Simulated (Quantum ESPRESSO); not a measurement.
**Bands by layer and vacuum level of monolayer T-TiTe2**

Wanted: the bands by layer, the work function or ionisation potential, and valence spectra of monolayer T-TiTe2. Spin–orbit coupling is left out of the bands unless a step names it.

From the literature, measured:
- Band energy, conduction band minimum at M against Fermi level: -0.08 eV (ARPES, 21.2 eV photons; MBE-grown single layer, measured above the CDW transition; Relative to Fermi level, so depends on doping and substrate charge transfer; telluride end of the alloy series). “Controlling the Charge Density Wave Transition in Single-Layer TiTe2xSe2(1–x) Alloys by Band Gap Engineering”, 2023, pmc:10786161.

Calculated with Quantum ESPRESSO 7.5; DFT, PBEsol, plane waves, ultrasoft GBRV pseudopotentials, scalar-relativistic.

Most raw output is cut from this account.

## 1. The structure

Symmetry: P-3m1, No. 164, trigonal system. The conventional cell has a = 3.777 Å, b = 3.777 Å, c = 6.498 Å, α = 90.00°, β = 90.00°, γ = 120.00°. Nearest to Te lie 3 Ti at 2.77 Å. Nearest to Ti lie 6 Te at 2.77 Å. Farther neighbours and most contacts between anions are not listed.

## 2. The crystal that the slab is cut from: self-consistent run

The crystal itself, as given and without relaxation, is the reference for what the surface changes.

scf.in

```
&control
  calculation = 'scf'
  prefix = 'pes'
  outdir = './tmp'
  pseudo_dir = './pp'
  tprnfor = .true.
  tstress = .true.
/
&system
  ibrav = 0
  nat = 3
  ntyp = 2
  ecutwfc = 40.0
  ecutrho = 200.0
  occupations = 'smearing'
  nbnd = 24
  smearing = 'fd'
  degauss = 0.00147
/
&electrons
  conv_thr = 1.8e-08
  mixing_beta = 0.5
  electron_maxstep = 120
/
ATOMIC_SPECIES
Te 127.6000 te_pbesol_v1.uspp.F.UPF
Ti 47.8670 ti_pbesol_v1.4.uspp.F.UPF
CELL_PARAMETERS angstrom
 3.777000000 0.000000000 0.000000000
 -1.888500000 3.270977950 0.000000000
 0.000000000 0.000000000 6.498000000
ATOMIC_POSITIONS crystal
Te 0.333333333 0.666666667 0.737200000
Te 0.666666667 0.333333333 0.262800000
Ti 0.000000000 0.000000000 0.000000000
K_POINTS automatic
12 12 4 0 0 0
```

Started as:

```
$ OMP_NUM_THREADS=1 mpirun -n 4 pw.x -nk 4 -in scf.in > scf.out
```

The job ended after 6.9 s (4 MPI ranks of AMD EPYC 9R45, shared host; 25 s of CPU time).

Numbers from this step:

```yaml
free_energy: -2342.5197 eV
fermi_energy: 7.887 eV
pressure: -2.227 GPa
```

The run ends at a pressure of -2.23 GPa, with forces up to 0.10 eV/Å.

## 3. The crystal that the slab is cut from: levels for the DOS

The levels for the density of states are solved on the fixed potential, without another SCF cycle.

nscf.in, as its differences from scf.in of step 2:

```diff
@@ -1,3 +1,3 @@
 &control
-  calculation = 'scf'
+  calculation = 'nscf'
   prefix = 'pes'
@@ -5,4 +5,3 @@
   pseudo_dir = './pp'
-  tprnfor = .true.
-  tstress = .true.
+  verbosity = 'high'
 /
@@ -23,2 +22,3 @@
   electron_maxstep = 120
+  diago_full_acc = .true.
 /
@@ -36,2 +36,2 @@
 K_POINTS automatic
-12 12 4 0 0 0
+12 12 6 0 0 0
```

Started as:

```
$ OMP_NUM_THREADS=1 mpirun -n 4 pw.x -nk 4 -in nscf.in > nscf.out
```

Elapsed: 6.8 s, on 4 MPI ranks.

Numbers from this step:

| Quantity | Value |
| --- | --- |
| Fermi energy | 7.867 eV |

## 4. Projected DOS and spectra

projwfc.x splits the states by atom and shell, which the spectra need, since each shell has its own cross section.

projwfc.in

```
&projwfc
  prefix = 'pes'
  outdir = './tmp'
  filpdos = 'pes'
  ngauss = 0
  degauss = 0.00735
  DeltaE = 0.05
  Emin = -22.13
  Emax = 19.87
/
```

Started as:

```
$ OMP_NUM_THREADS=1 mpirun -n 4 projwfc.x -nk 4 -in projwfc.in > projwfc.out
```

Run time: 1.4 s. Hardware: 4 MPI ranks.

Numbers from this step:

* zero of energy: Fermi level
* share of occupied states in no projected shell: 0.0166 of the occupied states in the window
* DOS at the Fermi level: 1.292 states/eV/cell

Maxima picked by a test of local sharpness, so broad peaks and shoulders can be missing; peaks within 0.45 eV of a curve's cut are left out. Valence peaks, by row:

| photon energy (eV) | binding energy (eV) | height (% of the maximum within 13 eV) | main shell | its share (%) |
| --- | --- | --- | --- | --- |
| 21.2 | 4.097 | 57.51 | Te 5p | 92.48 |
| 21.2 | 1.747 | 100 | Te 5p | 73.02 |
| 21.2 | 0.2971 | 28.17 | Te 5p | 64.05 |
| 150 | 10.65 | 28.69 | Te 5s | 86.85 |
| 150 | 4.047 | 22.99 | Ti 3d | 59.82 |
| 150 | 1.747 | 100 | Ti 3d | 88.87 |
| 150 | 0.1971 | 38.54 | Ti 3d | 93.84 |
| 1487 | 10.7 | 88.83 | Te 5s | 96.5 |
| 1487 | 4.097 | 73.63 | Te 5p | 90.97 |
| 1487 | 1.747 | 100 | Te 5p | 91.95 |
| 5415 | 10.7 | 100 | Te 5s | 97.81 |
| 5415 | 4.097 | 56.25 | Te 5p | 89.2 |
| 5415 | 1.747 | 73 | Te 5p | 94.36 |
| 8048 | 10.7 | 100 | Te 5s | 98.25 |
| 8048 | 4.097 | 45.25 | Te 5p | 87.05 |
| 8048 | 1.747 | 58 | Te 5p | 93.23 |

Recipe: projected DOS times atomic cross section and asymmetry factor (linear light, 10° from the polarisation), occupied states only, Fermi edge at 20 K, a Lorentzian width of 0.05 eV growing by 0.08 eV per eV of binding energy, and a resolution of 0.1 eV. Curves are cut 10 eV under the photon energy, above any shell that the free atom's threshold puts out of reach, or at the lower edge of the window: 11.2 eV at 21.2 eV, 14.1 eV at 150 eV, 14.1 eV at 1486.7 eV, 14.1 eV at 5414.7 eV and 14.1 eV at 8047.8 eV. Matrix elements of the solid and inelastic losses aren't modelled, nor non-dipole terms, which matter above 3 keV.

How the area divides among the shells (%):

| shell | 21.2 eV | 150 eV | 1486.7 eV | 5414.7 eV | 8047.8 eV |
| --- | --- | --- | --- | --- | --- |
| Te 5s | 0.4 | 21.3 | 37.3 | 48.2 | 54.3 |
| Te 5p | 82.0 | 12.3 | 59.5 | 50.5 | 44.5 |
| Ti 4s | 0.2 | 1.5 | 1.5 | 1.2 | 1.2 |
| Ti 3d | 17.3 | 64.5 | 1.6 | 0.1 | 0.0 |

Cross sections used, in Mb an electron:

| shell | 21.2 eV | 150 eV | 1486.7 eV | 5414.7 eV | 8047.8 eV |
| --- | --- | --- | --- | --- | --- |
| Te 5s | 0.034 | 0.027 | 8.4e-4 | 7.4e-5 | 3.3e-5 |
| Te 5p | 1.4 | 0.013 | 6.2e-4 | 3.9e-5 | 1.4e-5 |
| Ti 4s | 0.081 | 0.013 | 2.3e-4 | 1.3e-5 | 4.7e-6 |
| Ti 3d | 2.5 | 0.16 | 9.2e-5 | 4.4e-7 | 7.8e-8 |

At the Fermi level the DOS is 1.29 states/eV a cell, and on the broadened curves Ti 3d holds 69 % of the total there.

## 5. Relaxation

System of this step: TiTe2. The cell holds 3 atoms: 2 Te and 1 Ti. Cell: a = 3.777 Å, b = 3.777 Å, c = 18.415 Å, α = 90.0°, β = 90.0°, γ = 120.0°. It derives from TiTe2. How the cell was made: sheets cut from a layered crystal; 1 sheet. Regions: L1, 1 atom (1 Te); L2, 1 atom (1 Ti); L3, 1 atom (1 Te). Vacuum lies along c.

The cut or typed positions aren't at rest, and spectra shift with geometry, so the relaxation comes first. A dispersion term is on.

relax.in

```
&control
  calculation = 'relax'
  prefix = 'pes'
  outdir = './tmp'
  pseudo_dir = './pp'
  tprnfor = .true.
  nstep = 45
  forc_conv_thr = 0.00117
/
&system
  ibrav = 0
  nat = 3
  ntyp = 2
  ecutwfc = 40.0
  ecutrho = 200.0
  occupations = 'smearing'
  nbnd = 20
  smearing = 'fd'
  degauss = 0.00147
  vdw_corr = 'dft-d3'
  dftd3_version = 4
/
&electrons
  conv_thr = 1.8e-08
  mixing_beta = 0.3
  electron_maxstep = 120
  mixing_mode = 'local-TF'
/
&ions
/
ATOMIC_SPECIES
Te 127.6000 te_pbesol_v1.uspp.F.UPF
Ti 47.8670 ti_pbesol_v1.4.uspp.F.UPF
CELL_PARAMETERS angstrom
 3.777000000 0.000000000 0.000000000
 -1.888500000 3.270977950 0.000000000
 0.000000000 0.000000000 18.415348800
ATOMIC_POSITIONS crystal
Te 0.666666667 0.333333333 0.592731037
Ti 0.000000000 0.000000000 0.500000000
Te 0.333333333 0.666666667 0.407268963
K_POINTS automatic
6 6 1 0 0 0
```

Started as:

```
$ OMP_NUM_THREADS=1 mpirun -n 4 pw.x -nk 4 -in relax.in > relax.out
```

Wall time 18 s (4 MPI ranks).

Step by step:

| step | energy less that of the first step (eV) | largest force (eV/Å) |
| --- | --- | --- |
| 1 | 0.0000 | 0.2187 |
| 2 | -0.0018 | 0.1795 |
| 3 | -0.0034 | 0.1358 |
| 4 | -0.0049 | 0.0698 |
| 5 | -0.0054 | 0.0009 |

The atoms that moved most (Å):

| atom | dx | dy | dz | length |
| --- | --- | --- | --- | --- |
| Te3 | 0.000 | 0.000 | 0.025 | 0.025 |
| Te1 | 0.000 | 0.000 | -0.025 | 0.025 |

Final coordinates:

```cif
data_structure
_symmetry_space_group_name_H-M 'P 1'
_symmetry_Int_Tables_number 1
_cell_length_a 3.7770
_cell_length_b 3.7770
_cell_length_c 18.4153
_cell_angle_alpha 90.000
_cell_angle_beta 90.000
_cell_angle_gamma 120.000
_cell_volume 227.51
loop_
_atom_site_label
_atom_site_type_symbol
_atom_site_fract_x
_atom_site_fract_y
_atom_site_fract_z
_atom_site_occupancy
Te1 Te 0.66667 0.33333 0.59139 1
Ti2 Ti 0.00000 0.00000 0.50000 1
Te3 Te 0.33333 0.66667 0.40861 1
```

This step gave:

```
free energy  : -2343.2124 eV
Fermi energy : -0.5472 eV
```

The relaxation ends 1.8 meV an atom lower, with a largest force of 9.1e-4 eV/Å.

## 6. Self-consistent run

The self-consistent run comes first.

scf.in

```
&control
  calculation = 'scf'
  prefix = 'pes'
  outdir = './tmp'
  pseudo_dir = './pp'
  tprnfor = .true.
/
&system
  ibrav = 0
  nat = 3
  ntyp = 2
  ecutwfc = 40.0
  ecutrho = 200.0
  occupations = 'smearing'
  nbnd = 20
  smearing = 'fd'
  degauss = 0.00147
/
&electrons
  conv_thr = 1.8e-08
  mixing_beta = 0.3
  electron_maxstep = 120
  mixing_mode = 'local-TF'
/
ATOMIC_SPECIES
Te 127.6000 te_pbesol_v1.uspp.F.UPF
Ti 47.8670 ti_pbesol_v1.4.uspp.F.UPF
CELL_PARAMETERS angstrom
 3.777000210 0.000000000 0.000000000
 -1.888500100 3.270976610 0.000000000
 0.000000000 0.000000000 18.415349950
ATOMIC_POSITIONS crystal
Te 0.666666670 0.333333330 0.591387910
Ti 0.000000000 0.000000000 0.500000000
Te 0.333333330 0.666666670 0.408612090
K_POINTS automatic
12 12 1 0 0 0
```

Started as:

```
$ OMP_NUM_THREADS=1 mpirun -n 4 pw.x -nk 4 -in scf.in > scf.out
```

The job ended after 10 s (4 MPI ranks; 41 s of CPU time).

This step gave:

```
free energy  : -2342.3481 eV
Fermi energy : -0.4950 eV
```

## 7. Planar potential and vacuum level

pp.x writes the bare plus Hartree potential and average.x takes its planar mean, whose flat part in the vacuum is the vacuum level.

pp.in

```
&inputpp
  prefix = 'pes'
  outdir = './tmp'
  filplot = 'v.dat'
  plot_num = 11
/
```

average.in

```
1
v.dat
1.0
400
3
3.779
```

Started as:

```
$ OMP_NUM_THREADS=1 pp.x -in pp.in > pp.out
$ OMP_NUM_THREADS=1 average.x < average.in > average.out
```

The job ended after 2.7 s (1 MPI rank).

This step gave:

```
work function, upper face : 4.985 eV
work function, lower face : 4.985 eV
```

From the Fermi level. Table of planar mean, electrostatic potential by z:

| z (Å) | planar mean, electrostatic potential (eV) |
| --- | --- |
| 0.0 | 4.98 |
| 0.5 | 4.98 |
| 1.0 | 4.98 |
| 1.5 | 4.98 |
| 2.0 | 4.98 |
| 2.5 | 4.98 |
| 3.0 | 4.98 |
| 3.5 | 4.98 |
| 4.0 | 4.98 |
| 4.5 | 4.97 |
| 5.0 | 4.94 |
| 5.5 | 4.79 |
| 6.0 | 4.19 |
| 6.5 | 1.88 |
| 7.0 | 9.20 |
| 7.5 | 19.8 |
| 8.0 | 9.43 |
| 8.5 | -3.82 |
| 9.0 | -10.1 |
| 9.5 | -9.04 |
| 10.0 | -2.69 |
| 10.5 | 12.4 |
| 11.0 | 19.3 |
| 11.5 | 6.63 |
| 12.0 | 2.45 |
| 12.5 | 4.36 |
| 13.0 | 4.83 |
| 13.5 | 4.95 |
| 14.0 | 4.98 |
| 14.5 | 4.98 |
| 15.0 | 4.98 |
| 15.5 | 4.98 |
| 16.0 | 4.98 |
| 16.5 | 4.98 |
| 17.0 | 4.98 |
| 17.5 | 4.98 |
| 18.0 | 4.98 |

## 8. Bands by layer

The bands are solved at chosen points on the fixed potential, and their plane-wave coefficients give each state's share by layer.

bands.in

```
&control
  calculation = 'bands'
  prefix = 'pes'
  outdir = './tmp'
  pseudo_dir = './pp'
  verbosity = 'high'
/
&system
  ibrav = 0
  nat = 3
  ntyp = 2
  ecutwfc = 40.0
  ecutrho = 200.0
  occupations = 'smearing'
  nbnd = 20
  smearing = 'fd'
  degauss = 0.00147
/
&electrons
  conv_thr = 1.8e-08
  mixing_beta = 0.3
  electron_maxstep = 120
  mixing_mode = 'local-TF'
  diago_full_acc = .true.
/
ATOMIC_SPECIES
Te 127.6000 te_pbesol_v1.uspp.F.UPF
Ti 47.8670 ti_pbesol_v1.4.uspp.F.UPF
CELL_PARAMETERS angstrom
 3.777000210 0.000000000 0.000000000
 -1.888500100 3.270976610 0.000000000
 0.000000000 0.000000000 18.415349950
ATOMIC_POSITIONS crystal
Te 0.666666670 0.333333330 0.591387910
Ti 0.000000000 0.000000000 0.500000000
Te 0.333333330 0.666666670 0.408612090
K_POINTS crystal
48
 0.33333333 0.33333333 0.00000000 1
 0.31666667 0.31666667 0.00000000 1
 0.30000000 0.30000000 0.00000000 1
 0.28333333 0.28333333 0.00000000 1
 0.26666667 0.26666667 0.00000000 1
 0.25000000 0.25000000 0.00000000 1
 ! [... 40 more points ...]
 0.36666667 0.26666667 0.00000000 1
 0.35000000 0.30000000 0.00000000 1
```

Started as:

```
$ OMP_NUM_THREADS=1 mpirun -n 4 pw.x -nk 4 -in bands.in > bands.out
```

It took 8.9 s on 4 MPI ranks; 35 s of CPU time.

A(k,E), total over k along the path and E. Zero: Fermi level.

Ten even steps from '0' (0.01 eV⁻¹) to '9' (3.40 eV⁻¹), each cell a mean:
```
000000246556665565443257642000
000000002455555430001221000000
000000000025862100000000000000
024444312574246444446888854310
851111576310001343442000034468
123444210000000011111100001111
998888788887678888888777788899
344555443446974211000011124443
000000111278788644444333430000
000000135640003566433333100000
000034456644444543554322410000
554435756448985465456888797655
457884241341013413201355688754
444444434100000033344200002444
553258741000000014863100000265
877741013443333431034344444468
000000000001110000001432344310
000000000000000000000001100000
000000000000000000000000000000
000000000000000000000000000000
000000000000000000000000000000
000000000000000000000000000000
```
Columns: k along the path (Å⁻¹) from 0 to 2.62; rows upwards: E (eV) from -7.7 to 5.08.

A(k,E), top over k along the path and E. Zero: Fermi level.

Values in eV⁻¹, 12 rows by 16 columns, each cell a mean:
```
0.06 0.03 0.03 0.11 0.35 0.46 0.50 0.49 0.43 0.27 0.28 0.35 0.52 0.31 0.07 0.06
0.02 0.11 0.14 0.05 0.08 0.38 0.65 0.53 0.27 0.24 0.24 0.32 0.38 0.19 0.08 0.02
0.31 0.23 0.22 0.39 0.42 0.21 0.04 0.11 0.25 0.23 0.21 0.13 0.09 0.24 0.29 0.32
0.21 0.21 0.24 0.28 0.35 0.45 0.57 0.51 0.39 0.30 0.20 0.10 0.04 0.06 0.13 0.21
0.02 0.04 0.08 0.11 0.13 0.32 0.30 0.37 0.24 0.15 0.14 0.14 0.14 0.15 0.10 0.02
0.02 0.04 0.22 0.39 0.57 0.44 0.25 0.31 0.52 0.50 0.49 0.33 0.31 0.15 0.03 0.02
0.50 0.63 0.58 0.46 0.35 0.28 0.30 0.30 0.28 0.34 0.28 0.51 0.65 0.80 0.70 0.48
0.45 0.42 0.38 0.54 0.20 0.04 0.02 0.02 0.13 0.35 0.44 0.20 0.07 0.08 0.35 0.45
0.65 0.51 0.40 0.10 0.21 0.22 0.21 0.22 0.22 0.18 0.31 0.43 0.32 0.33 0.47 0.66
0.02 0.02 0.01 0.01 0.01 0.01 0.01 0.01 0.01 0.01 0.01 0.11 0.24 0.24 0.08 0.02
0.01 0.01 0.00 0.00 0.00 0.00 0.00 0.00 0.00 0.00 0.00 0.01 0.01 0.01 0.01 0.01
0.00 0.00 0.00 0.00 0.00 0.00 0.00 0.00 0.00 0.00 0.00 0.00 0.00 0.00 0.00 0.00
```
Columns: k along the path (Å⁻¹) from 0 to 2.62; rows upwards: E (eV) from -7.7 to 5.08.

A(k,E), middle over k along the path and E. Zero: Fermi level.

Values in eV⁻¹, 12 rows by 16 columns, each cell a mean:
```
0.03 0.02 0.02 0.02 0.05 0.06 0.08 0.07 0.05 0.05 0.14 0.18 0.25 0.17 0.04 0.03
0.05 0.21 0.23 0.06 0.07 0.31 0.45 0.39 0.23 0.21 0.21 0.34 0.42 0.26 0.14 0.04
0.69 0.42 0.34 0.50 0.50 0.21 0.03 0.11 0.32 0.37 0.33 0.21 0.14 0.30 0.51 0.69
1.42 1.37 1.07 0.82 0.69 0.44 0.19 0.32 0.57 0.77 0.93 1.11 1.23 1.21 1.26 1.44
0.13 0.18 0.41 0.45 0.46 0.74 1.16 0.95 0.57 0.41 0.35 0.32 0.32 0.35 0.34 0.15
0.03 0.04 0.10 0.15 0.35 0.29 0.16 0.21 0.32 0.31 0.26 0.17 0.13 0.07 0.03 0.03
0.41 0.39 0.28 0.29 0.36 0.57 0.68 0.63 0.45 0.32 0.22 0.37 0.52 0.54 0.42 0.40
0.09 0.17 0.27 0.42 0.27 0.07 0.03 0.03 0.19 0.33 0.30 0.18 0.06 0.07 0.17 0.10
0.26 0.21 0.21 0.10 0.27 0.29 0.29 0.29 0.28 0.23 0.19 0.15 0.08 0.09 0.16 0.26
0.01 0.01 0.01 0.01 0.01 0.01 0.02 0.02 0.01 0.01 0.01 0.05 0.10 0.09 0.03 0.01
0.00 0.00 0.00 0.00 0.00 0.00 0.00 0.00 0.00 0.00 0.00 0.00 0.00 0.00 0.00 0.00
0.00 0.00 0.00 0.00 0.00 0.00 0.00 0.00 0.00 0.00 0.00 0.00 0.00 0.00 0.00 0.00
```
Columns: k along the path (Å⁻¹) from 0 to 2.62; rows upwards: E (eV) from -7.7 to 5.08.

Peaks of A(k,E) at the labelled points: for each region the eleven nearest the zero at most, each over 6 % of that point's highest, and the highest may be left out; weight and spread sum the levels within three half widths or 0.3 eV, so near peaks share levels. Peaks of the spectral function, the first 40 of 78 rows:

| point | weight on | E (eV) | A (1/eV) | weight near the peak | rms spread of levels (eV) |
| --- | --- | --- | --- | --- | --- |
| K | total | -3.86 | 5.026 | 3 | 0.1 |
| K | total | -3.66 | 8.497 | 3 | 0.1 |
| K | total | -2.62 | 4.136 | 1 | 0 |
| K | total | -1.86 | 8.032 | 2 | 0 |
| K | total | 0.98 | 4.583 | 3 | 0.136 |
| K | total | 1.26 | 8.264 | 3 | 0.136 |
| K | total | 2.52 | 7.923 | 2 | 0 |
| K | top | -3.86 | 1.555 | 0.882 | 0.102 |
| K | top | -3.66 | 2.423 | 0.882 | 0.102 |
| K | top | -2.62 | 1.597 | 0.391 | 0 |
| K | top | -1.86 | 2.14 | 0.532 | 0 |
| K | top | 0.98 | 0.19 | 0.237 | 0.097 |
| K | top | 1.26 | 0.834 | 0.237 | 0.097 |
| K | top | 2.52 | 1.416 | 0.358 | 0 |
| K | middle | -3.66 | 1.154 | 0.351 | 0.086 |
| K | middle | -1.86 | 1.91 | 0.478 | 0 |
| K | middle | 0.98 | 2.617 | 1.731 | 0.136 |
| K | middle | 1.26 | 4.777 | 1.731 | 0.136 |
| K | middle | 2.52 | 3.135 | 0.79 | 0 |
| Γ | total | -4.18 | 3.995 | 1 | 0 |
| Γ | total | -1.62 | 8.12 | 2 | 0 |
| Γ | total | -1.22 | 4.292 | 1 | 0 |
| Γ | total | 0.4 | 8.569 | 3 | 0.098 |
| Γ | total | 0.6 | 5.271 | 3 | 0.098 |
| Γ | total | 1.1 | 8.096 | 2 | 0 |
| Γ | total | 3.5 | 8.097 | 2 | 0 |
| Γ | total | 4.04 | 4.275 | 1 | 0 |
| Γ | total | 4.56 | 4.245 | 1 | 0 |
| Γ | total | 5 | 4.163 | 1 | 0 |
| Γ | top | -4.18 | 1.015 | 0.254 | 0 |
| Γ | top | -1.62 | 1.21 | 0.292 | 0 |
| Γ | top | -1.22 | 1.265 | 0.307 | 0 |
| Γ | top | 0.42 | 0.435 | 0.237 | 0.097 |
| Γ | top | 0.62 | 0.757 | 0.237 | 0.097 |
| Γ | top | 1.1 | 2.835 | 0.714 | 0 |
| Γ | top | 3.5 | 2.574 | 0.639 | 0 |
| Γ | top | 4.04 | 0.976 | 0.223 | 0 |
| Γ | top | 4.56 | 1.196 | 0.285 | 0 |
| Γ | top | 5 | 0.87 | 0.206 | 0 |
| Γ | middle | -4.18 | 1.352 | 0.339 | 0 |

States with weight above 0.08 nearest the zero at K of the zone, within the window kept, -4.8 to 5.1 eV (levels that the program groups as degenerate share a row):

| E (eV) | weight, total | weight, top | weight, middle |
| --- | --- | --- | --- |
| -3.87 | 1.00 | 0.32 | 0.07 |
| -3.66 | 2.00 | 0.57 | 0.28 |
| -2.62 | 1.00 | 0.39 | 0.02 |
| -1.86 | 2.00 | 0.53 | 0.48 |
| 0.98 | 1.00 | 0.03 | 0.57 |
| 1.26 | 2.00 | 0.21 | 1.16 |
| 2.51 | 2.00 | 0.36 | 0.79 |

States with weight above 0.08 nearest the zero at Γ of the zone, within the window kept, -4.8 to 5.1 eV (levels that the program groups as degenerate share a row):

| E (eV) | weight, total | weight, top | weight, middle |
| --- | --- | --- | --- |
| -4.18 | 1.00 | 0.25 | 0.34 |
| -1.62 | 2.00 | 0.29 | 0.83 |
| -1.21 | 1.00 | 0.31 | 0.10 |
| 0.40 | 2.00 | 0.08 | 1.20 |
| 0.61 | 1.00 | 0.16 | 0.30 |
| 1.09 | 2.00 | 0.71 | 0.08 |
| 3.50 | 2.00 | 0.64 | 0.51 |
| 4.04 | 1.00 | 0.22 | 0.02 |
| 4.56 | 1.00 | 0.28 | 0.03 |
| 5.00 | 1.00 | 0.21 | 0.04 |

States with weight above 0.08 nearest the zero at M of the zone, within the window kept, -4.8 to 5.1 eV (levels that the program groups as degenerate share a row):

| E (eV) | weight, total | weight, top | weight, middle |
| --- | --- | --- | --- |
| -3.93 | 1.00 | 0.35 | 0.07 |
| -2.24 | 1.00 | 0.24 | 0.29 |
| -1.81 | 1.00 | 0.23 | 0.17 |
| -1.69 | 1.00 | 0.30 | 0.18 |
| -0.73 | 1.00 | 0.33 | 0.08 |
| -0.06 | 1.00 | 0.15 | 0.33 |
| 1.17 | 1.00 | 0.01 | 0.82 |
| 1.48 | 1.00 | 0.03 | 0.66 |
| 3.11 | 1.00 | 0.21 | 0.30 |
| 3.17 | 1.00 | 0.28 | 0.24 |

## 9. Another try: self-consistent run

In this try the input is made faulty on purpose, to show what that does.

This step: DFT, PBEsol, plane waves, ultrasoft GBRV pseudopotentials, scalar-relativistic; changed: ecutrho = 40.0 (Quantum ESPRESSO 7.5).

Changes to scf.in since step 6:

```diff
@@ -12,3 +12,3 @@
   ecutwfc = 40.0
-  ecutrho = 200.0
+  ecutrho = 40.0
   occupations = 'smearing'
@@ -21,3 +21,3 @@
   mixing_beta = 0.3
-  electron_maxstep = 120
+  electron_maxstep = 100
   mixing_mode = 'local-TF'
```

Started as:

```
$ OMP_NUM_THREADS=1 mpirun -n 4 pw.x -nk 4 -in scf.in > scf.out
```

Elapsed: 0.69 s, on 4 MPI ranks.

The run ended with an error.

The program's message: “Error in routine set_cutoff (1): ecutrho <= ecutwfc?!?”

The change that led to it: ecutrho = 40.0.

## 10. Summary of results

```json
{"work function": "4.98 eV"}
```

What this shows: The Fermi level of monolayer T-TiTe2 lies 4.98 eV below the vacuum. No difference from the measured values is worked out, since they weren't matched one to one with these outputs. The k-mesh is coarse for a metal, so the DOS at the Fermi level and fine peaks carry mesh artefacts. The in-plane lattice is the parent's, not this functional's own. Small or evenly spaced maxima in the DOS and spectra can be ripples of the k-mesh. Spin–orbit coupling is left out, which matters for the heavy atoms here.

[Logs are printed without paths, hosts, clocks, repeated set-up lines and the standing remarks that a program may print on its own settings, such as how far it seeks lower states.]

[Hosts, paths, dates, database ids (printed as entryN), source tags and the programs' standing remarks are cut or masked in the printed files.]

[Maps of the electrostatic potential energy from the unnamed code leave out the sawtooth potential of an applied field or a dipole correction, so their vacuum need not be flat; work functions include it.]
